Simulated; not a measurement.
# The hydrogen interstitial H_i (bond centre, by S) in MgS (F-43m) at charge −1, part 2 of 3

How does the lattice of MgS (F-43m) respond to H_i (bond centre, by S) at charge −1, and which states lie at the filling edge? The model is a cell of 72 host atoms with 1 H put in.

Plane-wave PAW DFT, PBEsol; relaxation and single points of a defect supercell at fixed charge in a uniform background.

So far: Set-up; Geometry, PBEsol.

## (2) Geometry, PBEsol (continued)

Level of this step: plane-wave PAW DFT, PBEsol; relaxation of all atoms of a defect supercell at fixed charge in a uniform background.

The steps of the relaxation (22 of 31):

| step | energy less that of the first step (eV) | largest force component (eV/Å) |
| --- | --- | --- |
| 1 | 0.0000 | 6.4328 |
| 2 | -2.5206 | 3.7705 |
| 4 | -4.1605 | 0.1280 |
| 5 | -4.1816 | 0.0964 |
| 7 | -4.2032 | 0.1172 |
| 8 | -4.2253 | 0.2068 |
| 10 | -4.4439 | 0.6276 |
| 11 | -4.6837 | 0.4714 |
| 12 | -4.9086 | 0.3646 |
| 14 | -5.1584 | 0.1287 |
| 15 | -5.1883 | 0.1736 |
| 17 | -5.3664 | 0.3009 |
| 18 | -5.4982 | 0.2294 |
| 20 | -5.7367 | 0.3532 |
| 21 | -5.9104 | 0.5445 |
| 22 | -6.1611 | 0.6977 |
| 24 | -6.7311 | 0.4323 |
| 25 | -6.8914 | 0.1823 |
| 27 | -6.9291 | 0.0109 |
| 28 | -6.9289 | 0.0472 |
| 30 | -6.9301 | 0.0015 |
| 31 | -6.9301 | 0.0015 |

Relaxation step 28 was tried and not accepted.

The atoms that moved most (Å, from the sites as typed, ahead of the random displacement, the mean shift of all atoms taken out):

| atom | dx | dy | dz | length |
| --- | --- | --- | --- | --- |
| H73 | -0.690 | -2.085 | -0.699 | 2.304 |
| Mg43 | 0.216 | 0.235 | -0.200 | 0.377 |
| Mg21 | -0.158 | 0.203 | 0.177 | 0.313 |
| Mg37 | 0.184 | -0.138 | 0.177 | 0.290 |
| Mg45 | -0.158 | -0.140 | -0.168 | 0.270 |
| S42 | 0.106 | 0.125 | -0.110 | 0.197 |
| S38 | 0.019 | 0.161 | -0.005 | 0.162 |
| S22 | 0.142 | 0.038 | -0.005 | 0.147 |

The largest force component ends at 0.0015 eV/Å, within the tolerance of 0.02 eV/Å. The energy fell by 6.93 eV, counted from the randomly displaced start.

Neighbours of H73 at the end:

| atom | distance (Å) |
| --- | --- |
| Mg43 | 2.097 |
| Mg45 | 2.145 |
| Mg21 | 2.151 |
| Mg37 | 2.152 |
| S22 | 2.951 |
| S38 | 2.952 |
| S14 | 2.952 |
| S44 | 2.955 |
| S20 | 2.957 |
| S36 | 2.957 |

## (3) Levels and charges at this geometry

This run also reports how far each state near the gap is spread.

Contents of qm1.point/input.yaml:

```yaml
crystal:
  checkpoint: "../qm1.relax.run"
  host: checkpoint
total_charge: -1
basis:
  ecutwfc: 420
  xc_grid: 2
hamiltonian:
  xc: pbesol
kpoints:
  mp_grid: { grid: [1, 1, 1] }
scf:
  occupations: { method: fixed }
  max_iter: 60
output:
  forces: true
  eigenvalues: true
  charged_corrections:
    epsilon: 4.14
    static_epsilon: 6.69
    defect_position: [0.375, 0.541667, 0.53125]
  eigenstates: { localisation: true }
  populations: true
  band_densities: [{ bands: [v1, v1] }, { bands: [c1, c1] }]
  write_density: true
  write_potential: true
  volumetric_format: npy
checkpoint:
  read: "../qm1.relax.run"
  write: "../qm1.point.run"
  compress: false
  write_wavefunctions: false
  write_every: 100000
```

Started as:

```console
dft run input.yaml --threads 4 --pin off --max-ram 6594MiB --backend cpu --events-out ev --progress --plain --runs-dir out
```

Numbers of over 12 decimals in the logs are rounded to 6 here.

The log of the run:

```text
[...]
crystal.checkpoint: the structure is that of <dir>, a `relax` run, at its step 31: its result, under pbesol at a charge of -1 e; 73 atoms read, 0 with a starting moment; crystal.structure_sha256 for this input is
[...]
Crystal: 73 atoms, lattice volume = 1624.580 Å³
Basis set: ecut = 420 eV, 31637 PW (Γ), exchange–correlation on 162×162×216 points (8 copies of the dense FFT grid, shifted against one another)
Bands: 362, of which v1, the nominal top of the filled ones, is band 289 counted from 1 (288 counted from 0)
Symmetry: 1 space group operations
[...]
k-points: 1
[...]
SCF iter   1: F=—  HF=-100799.107563 eV  |F-HF|=—  |Δ(HF+E_count)|=         —  Δρ=1.44e-6  dr2=4.41e-8  ethr=2.41e-11  ⟨swp⟩=3.0  Hψ=886  notcnv=0
[...]
SCF iter   2: F=-100799.107563 eV  HF=-100799.107563 eV  |F-HF|=7.41e-9  |Δ(HF+E_count)|=   1.08e-8  Δρ=9.06e-7  dr2=1.91e-8  ethr=7.63e-12  ⟨swp⟩=6.0  Hψ=1641  notcnv=0
SCF 1 converged in 2 iterations: F = -100799.107563 eV  dr2 = 1.91e-8
[...]
SCF converged after 2 iterations
Free energy (F): -100799.107563 eV
[...]
Internal energy: -100799.107563 eV  (E = F + TS)
E sigma→0 (E₀):  -100799.107563 eV
Fermi energy:    3.750769 eV
[...]
--- Forces (eV/Å), atoms counted from 1 ---
  atom   1  Mg     0.00035622     0.00032966    -0.00005517
  atom   2  S      0.00001396     0.00011279    -0.00010609
  [... 19 atoms left out ...]
  atom  22  S      0.00152435     0.00044580     0.00052269
  [... 14 atoms left out ...]
  atom  37  Mg     0.00032324    -0.00078896     0.00072038
  atom  38  S      0.00047651     0.00085422     0.00101354
  atom  39  Mg     0.00061396     0.00087256    -0.00017948
  [... 3 atoms left out ...]
  atom  43  Mg    -0.00069346    -0.00038987    -0.00030178
  atom  44  S      0.00036372     0.00061313     0.00135723
  atom  45  Mg    -0.00103051    -0.00043565    -0.00079881
  atom  46  S     -0.00010210    -0.00007041    -0.00063837
  [... 14 atoms left out ...]
  atom  61  Mg    -0.00015273     0.00019679     0.00033158
  [... 11 atoms left out ...]
  atom  73  H     -0.00023278     0.00063830    -0.00127121
  max |Σ_I F_I| component: 5.15e-5 eV/Å
--- Charged-cell corrections in eV (Makov–Payne, q = -1.000 e, ε = 4.140 of the electrons, 6.690 with the ions) ---
[...]
E_corr1          = +0.420482  (monopole, q²α_M/2εL)
  F Makov-Payne    = n/a  (the rows are of the electrons' constant alone; dft place-levels tells what screens the charge)
[...]
--- Band table (eV) ---
[...]
--- Löwdin populations: 73 sites ---
  site symbol       q [e]
     0     Mg      8.5922
     1      S      7.2930
  [... 19 atoms left out ...]
    21      S      7.2964
  [... 14 atoms left out ...]
    36     Mg      8.5802
    37      S      7.2964
    38     Mg      8.5896
  [... 3 atoms left out ...]
    42     Mg      8.5788
    43      S      7.2980
    44     Mg      8.5802
    45      S      7.2764
  [... 14 atoms left out ...]
    60     Mg      8.5908
  [... 11 atoms left out ...]
    72      H      1.7006
  spilling = 0.007850 (of n_electrons = 578.000000)
--- Band densities, each state counted as filled ---
  window                                       electrons  max residual (eV)  cut levels
  bands: [v1, v1]                               2.000000             1.5e-9           0
  bands: [c1, c1]                               2.000000             2.1e-5           0
```

The job ended after 11 s (4 threads of Arm Neoverse V2, shared host; peak memory 1.9 GiB; 39 s of CPU time).

States next to the filling edge at the first k-point, on the run's own zero (eigenstates.tsv). The participation number counts the atoms that a state is spread over, of 73; bands count from 0.

| spin | band | energy (eV) | occupation | participation | largest share on | share |
| --- | --- | --- | --- | --- | --- | --- |
| both | 283 | 3.042 | 2.00 | 22.3 | S44 | 0.13 |
| both | 284 | 3.050 | 2.00 | 21.0 | S20 | 0.11 |
| both | 285 | 3.223 | 2.00 | 23.3 | S42 | 0.11 |
| both | 286 | 3.266 | 2.00 | 14.2 | S30 | 0.14 |
| both | 287 | 3.272 | 2.00 | 14.2 | S46 | 0.17 |
| both | 288 | 3.751 | 2.00 | 5.3 | H73 | 0.40 |
| both | 289 | 6.500 | 0.00 | 69.6 | Mg41 | 0.02 |
| both | 290 | 7.476 | 0.00 | 56.7 | Mg51 | 0.03 |
| both | 291 | 7.538 | 0.00 | 55.0 | Mg9 | 0.03 |
| both | 292 | 7.572 | 0.00 | 53.9 | Mg41 | 0.04 |
| both | 293 | 7.585 | 0.00 | 51.6 | Mg9 | 0.04 |

Under PBEsol at the zone centre alone, the highest filled state is spread over 5 of 73 atoms, and the lowest empty one, 2.75 eV above it, is spread over 70 of 73 atoms.

Valence electrons by atom (Löwdin), nearest atoms first, with the excess over far atoms of the same element, which can also hold differences between inequivalent host sites (the log counts sites from 0):

| atom | distance from the centre (Å) | electrons | excess |
| --- | --- | --- | --- |
| Mg45 | 1.14 | 8.580 | -0.013 |
| S38 | 1.32 | 7.296 | 0.006 |
| H73 | 2.30 | 1.701 | - |
| Mg37 | 2.87 | 8.580 | -0.013 |
| S46 | 3.00 | 7.276 | -0.014 |
| Mg61 | 3.11 | 8.591 | -0.002 |
| S44 | 3.14 | 7.298 | 0.008 |
| S22 | 3.16 | 7.296 | 0.006 |

Smooth density of the highest filled band in the bc plane at fractional x = 0.375, through the centre, with atoms of Mg and S within 0.45 Å of it.

Ten steps, logarithmic in the rise over the least value, from '0' (0.000 Å⁻³) to '9' (0.050 Å⁻³), each cell a mean:
```
0000011110000111100000000011100000
1100000000000111100000001000000001
2210000000000011100000012210000011
2210111000011101110000012220000001
0001332100001221000000000000000000
0000222100000001000000000000000000
0000000001222210000000000000000000
0000000002345432100000000000000000
0000000000134542000000000000000000
0000110000134666532100001001000000
0000121000246899975320001210000000
0000011000124567765431000111000000
0000000000112113444321111000000000
0000000000234314677752244310000000
0000000000146774367764367752000000
0000000112224899744553379985122211
0001100012344468975211258985344431
1000110001234533565421134553245431
1000000000012332001110000110013321
0000000000000011000000122100000000
1221000000001100000001244421000000
1232100000001111000000123431000000
0000110000000000000000000122100000
0001222110000111100000000122210000
```
Columns run along b (12.0 Å), rows up along c (16.0 Å). Atoms in or near the plane, at fractional coordinates: Mg at (0.99, 0.01), S at (0.08, 0.06), Mg at (0.00, 0.25), S at (0.08, 0.31), Mg at (0.00, 0.50), S at (0.09, 0.56), Mg at (0.00, 0.75), S at (0.08, 0.82), Mg at (0.33, 0.00), S at (0.42, 0.06), Mg at (0.33, 0.25), Mg at (0.33, 0.76), S at (0.42, 0.81), Mg at (0.67, 0.00) and more.

Smooth density of the lowest empty band in the bc plane at fractional x = 0.375, through the centre, with atoms of Mg and S within 0.45 Å of it.

Values in units of 1e-3 Å⁻³, 13 rows by 16 columns, each cell a mean:
```
0.8 1.1 0.8 1.0 1.3 0.7 0.6 0.6 0.6 1.4 1.4 1.6 1.9 1.3 1.4 1.1
1.8 2.6 0.8 1.5 1.4 0.4 2.1 1.3 0.6 1.0 0.4 1.4 1.6 0.9 1.3 0.4
1.1 3.5 2.0 0.6 1.5 0.7 2.1 3.8 0.5 1.1 0.9 1.7 4.5 1.8 0.7 1.1
0.9 1.2 0.8 0.9 1.0 0.5 0.6 0.5 0.5 1.2 1.1 1.2 1.2 0.8 1.2 1.2
0.7 1.3 0.9 1.3 0.9 0.3 0.8 0.4 0.9 1.1 0.5 1.0 1.1 1.4 1.8 0.9
1.5 5.4 1.9 0.6 1.6 0.6 1.2 1.2 0.4 1.5 1.0 1.9 5.0 1.6 1.2 1.3
0.9 0.8 0.6 0.6 1.7 1.0 0.3 0.1 0.1 0.7 1.3 1.5 0.8 0.5 0.7 1.1
0.6 0.8 0.8 1.0 1.1 0.8 0.2 0.0 0.0 0.1 0.3 0.8 1.0 0.9 1.0 0.8
1.5 4.0 2.0 0.4 0.6 0.2 1.0 0.8 0.1 0.1 0.1 0.6 1.1 0.6 0.5 0.4
0.5 1.1 1.1 0.4 0.6 0.3 0.5 0.5 0.2 0.7 0.7 0.7 0.7 0.6 0.2 0.4
0.6 1.3 1.7 1.9 1.7 0.6 0.5 0.7 0.9 1.1 0.9 0.9 1.0 1.0 1.1 0.9
1.2 3.3 1.4 1.5 1.6 0.5 2.9 2.0 0.6 1.2 0.4 2.3 2.7 0.8 1.4 0.9
0.7 2.9 3.2 0.4 1.2 0.7 1.8 3.5 0.5 1.2 1.1 1.1 3.4 1.3 0.7 1.2
```
Columns run along b (12.0 Å), rows up along c (16.0 Å). Atoms in or near the plane, at fractional coordinates: Mg at (0.99, 0.01), S at (0.08, 0.06), Mg at (0.00, 0.25), S at (0.08, 0.31), Mg at (0.00, 0.50), S at (0.09, 0.56), Mg at (0.00, 0.75), S at (0.08, 0.82), Mg at (0.33, 0.00), S at (0.42, 0.06), Mg at (0.33, 0.25), Mg at (0.33, 0.76), S at (0.42, 0.81), Mg at (0.67, 0.00) and more.

Electrostatic potential energy in the bc plane at fractional x = 0.375, through the centre, with atoms of Mg and S within 0.45 Å of it. With pseudopotentials it is smooth inside the atoms' cores, unlike the true potential.

Ten even steps from '0' (-33 eV) to '9' (9 eV), each cell a mean:
```
1479999986201689999973003799999741
7789999999876789999998767889999988
8767999999998778999999987789999999
7300379999986102699999973015899999
8631048876788410168887886201588878
3687778862015877688751147876788621
0268999986212689999872004799999841
6678999999877889999998766889999987
9878999999987678999999987889999999
8511379999985102699999962126899999
8741026998888521478888985101588777
2687667887435788888743578765788510
0378999998510378999851037899999851
7788999999876678999987667899999998
8778999999998789999999988889999999
8410379999985214799889985225899999
8731037887787410388755687311488877
2687678873125776788740157876788621
0268999985201689999987567899999851
7678999999876789999999988999999998
8778999999998778999999875579999999
8411379999986102699999851004899999
8730037887787410168877786212688767
3787668873125776678750137888888500
```
Columns run along b (12.0 Å; values clipped at the 3rd and 97th percentile), rows up along c (16.0 Å). Atoms in or near the plane, at fractional coordinates: Mg at (0.99, 0.01), S at (0.08, 0.06), Mg at (0.00, 0.25), S at (0.08, 0.31), Mg at (0.00, 0.50), S at (0.09, 0.56), Mg at (0.00, 0.75), S at (0.08, 0.82), Mg at (0.33, 0.00), S at (0.42, 0.06), Mg at (0.33, 0.25), Mg at (0.33, 0.76), S at (0.42, 0.81), Mg at (0.67, 0.00) and more.

## (4) A twin run

The first relaxation is repeated from another random start, with a change in its input.

Contents of qm1.try0/input.yaml:

```yaml
crystal:
  lattice:
    - [0.0, 8.4772986, 8.4772986]
    - [8.4772986, 0.0, 8.4772986]
    - [11.3030648, 11.3030648, 0.0]
  atoms:
    - { symbol: Mg, position: [0.0, 0.0, 0.0] }
    - { symbol: S, position: [0.08333333, 0.08333333, 0.0625] }
[... 19 atom lines left out ...]
    - { symbol: S, position: [0.08333333, 0.75, 0.5625] }
[... 14 atom lines left out ...]
    - { symbol: Mg, position: [0.33333333, 0.33333333, 0.5] }
    - { symbol: S, position: [0.41666667, 0.41666667, 0.5625] }
    - { symbol: Mg, position: [0.33333333, 0.33333333, 0.75] }
[... 4 atom lines left out ...]
    - { symbol: S, position: [0.41666667, 0.75, 0.3125] }
    - { symbol: Mg, position: [0.33333333, 0.66666667, 0.5] }
    - { symbol: S, position: [0.41666667, 0.75, 0.5625] }
    - { symbol: Mg, position: [0.33333333, 0.66666667, 0.75] }
[... 13 atom lines left out ...]
    - { symbol: Mg, position: [0.66666667, 0.33333333, 0.5] }
[... 5 atom lines left out ...]
    - { symbol: Mg, position: [0.66666667, 0.66666667, 0.25] }
[... 1 atom line left out ...]
    - { symbol: Mg, position: [0.66666667, 0.66666667, 0.5] }
[... 3 atom lines left out ...]
    - { symbol: H, position: [0.375, 0.541667, 0.53125] }
  host:
    repeats: [3, 3, 4]
    atoms:
      - { symbol: Mg, position: [0.0, 0.0, 0.0] }
      - { symbol: S, position: [0.25, 0.25, 0.25] }
total_charge: -1
basis:
  ecutwfc: 420
  xc_grid: 2
hamiltonian:
  xc: pbesol
kpoints:
  mp_grid: { grid: [1, 1, 1] }
scf:
  occupations: { method: gaussian, width: 0.3 }
  max_iter: 60
output:
  forces: true
  charged_corrections:
    epsilon: 4.14
    static_epsilon: 6.69
    defect_position: [0.375, 0.541667, 0.53125]
relax:
  f_tol: 0.02
  max_steps: 40
  random_displacement: { seed: 4712 }
```

The log of the run:

```text
[...]
Crystal: 73 atoms, lattice volume = 1624.580 Å³
Basis set: ecut = 420 eV, 31637 PW (Γ), exchange–correlation on 162×162×216 points (8 copies of the dense FFT grid, shifted against one another)
Bands: 362, of which v1, the nominal top of the filled ones, is band 289 counted from 1 (288 counted from 0)
Symmetry: 1 space group operations
k-points: 1
[...]
SCF iter   1: F=—  HF=-100793.038376 eV  |F-HF|=—  |Δ(HF+E_count)|=         —  Δρ=5.64e-3  dr2=4.93e-1  ethr=1.77e-3  ⟨swp⟩=13.0  Hψ=1893  notcnv=0
[...]
SCF iter   6: F=-100792.860086 eV  HF=-100792.860083 eV  |F-HF|=3.02e-6  |Δ(HF+E_count)|=   4.39e-5  Δρ=1.85e-5  dr2=8.41e-6  ethr=1.73e-9  ⟨swp⟩=4.0  Hψ=1235  notcnv=0
SCF 1 converged in 6 iterations: F = -100792.860086 eV  dr2 = 8.41e-6
[...]
relax step   1: F+E_penalty+E_count = -100792.86008633 eV  Δ(F+E_penalty+E_count) = +0.000e0 eV  max|allowed force component| = 4.514e0 eV/Å  Δτ_max = 0.0000 Å  (6 SCF iters, dr2 threshold 1.00e-5 eV, accepted)
[...]
relax step   2: F+E_penalty+E_count = -100795.11494001 eV  Δ(F+E_penalty+E_count) = -2.255e0 eV  max|allowed force component| = 2.568e0 eV/Å  Δτ_max = 0.1421 Å  (6 SCF iters, dr2 threshold 1.00e-4 eV, accepted)
[...]
relax step   5: F+E_penalty+E_count = -100796.43077569 eV  Δ(F+E_penalty+E_count) = -3.153e-2 eV  max|allowed force component| = 1.299e-1 eV/Å  Δτ_max = 0.1037 Å  (10 SCF iters, dr2 threshold 9.57e-7 eV, accepted)
[...]
atom  38  S      0.00233214     0.00193944    -0.00480644
  atom  39  Mg    -0.00672181    -0.00015228     0.00865863
  [... 4 atoms left out ...]
  atom  44  S      0.00032804     0.00268541    -0.00479853
  atom  45  Mg     0.00290589    -0.00521118    -0.00144305
  atom  46  S      0.00887740     0.00221850     0.00434053
  [... 14 atoms left out ...]
  atom  61  Mg     0.00315105     0.00191893    -0.00335855
  [... 7 atoms left out ...]
  atom  69  Mg    -0.00398747     0.00703409     0.00105640
  [... 3 atoms left out ...]
  atom  73  H     -0.00004567    -0.00482557    -0.00206298
  max |Σ_I F_I| component: 2.21e-5 eV/Å
--- Charged-cell corrections in eV (Makov–Payne, q = -1.000 e, ε = 6.690) ---
[...]
E_corr1          = +0.260208  (monopole, q²α_M/2εL)
[...]
--- Band table (eV) ---
[...]
--- Relaxed structure (25 steps of the walk, 25 accepted, 0 SCFs on fresh bases) ---
  F+E_penalty+E_count = -100799.10737499 eV   max|allowed force component| = 1.081e-2 eV/Å
  atoms:
    - { symbol: Mg, position: [0.003541, -0.002859, 0.002031] }
    - { symbol: S, position: [0.086412, 0.082990, 0.062859] }
    [... 19 atoms left out ...]
    - { symbol: S, position: [0.078501, 0.754535, 0.570703] }
    [... 14 atoms left out ...]
    - { symbol: Mg, position: [0.326350, 0.361331, 0.494259] }
    - { symbol: S, position: [0.426379, 0.406506, 0.570786] }
    - { symbol: Mg, position: [0.337232, 0.326748, 0.755640] }
    [... 4 atoms left out ...]
    - { symbol: S, position: [0.427395, 0.755738, 0.308431] }
    - { symbol: Mg, position: [0.326255, 0.654147, 0.494256] }
    - { symbol: S, position: [0.417829, 0.746092, 0.558284] }
    [... 14 atoms left out ...]
    - { symbol: Mg, position: [0.671996, 0.329839, 0.501877] }
    [... 7 atoms left out ...]
    - { symbol: Mg, position: [0.668220, 0.667872, 0.501908] }
    [... 3 atoms left out ...]
    - { symbol: H, position: [0.253360, 0.581077, 0.439573] }
[key lines of the parts left out:]
SCF converged after 6 iterations
Free energy (F): -100799.107375 eV
Fermi energy:    5.123513 eV
```

Run time: 3.7 min. Hardware: 4 threads; peak memory 1.9 GiB; 14 min of CPU time.

What was changed: wide smearing. The energy moves by 0.2 meV alone, so this change doesn't matter here.

[end of part 2 of 3]

[Logs are printed without paths, hosts, clocks, repeated set-up lines and the standing remarks that a program may print on its own settings, such as how far it seeks lower states.]

[Hosts, paths, dates, database ids (printed as entryN), source tags and the programs' standing remarks are cut or masked in the printed files.]

[A defect's name tells the site on which it was built; relaxed atoms can leave that site.]

[For some hosts the program warned that the k-mesh of the response run may be too coarse for force constants and the static dielectric constant; such warnings are not shown here.]
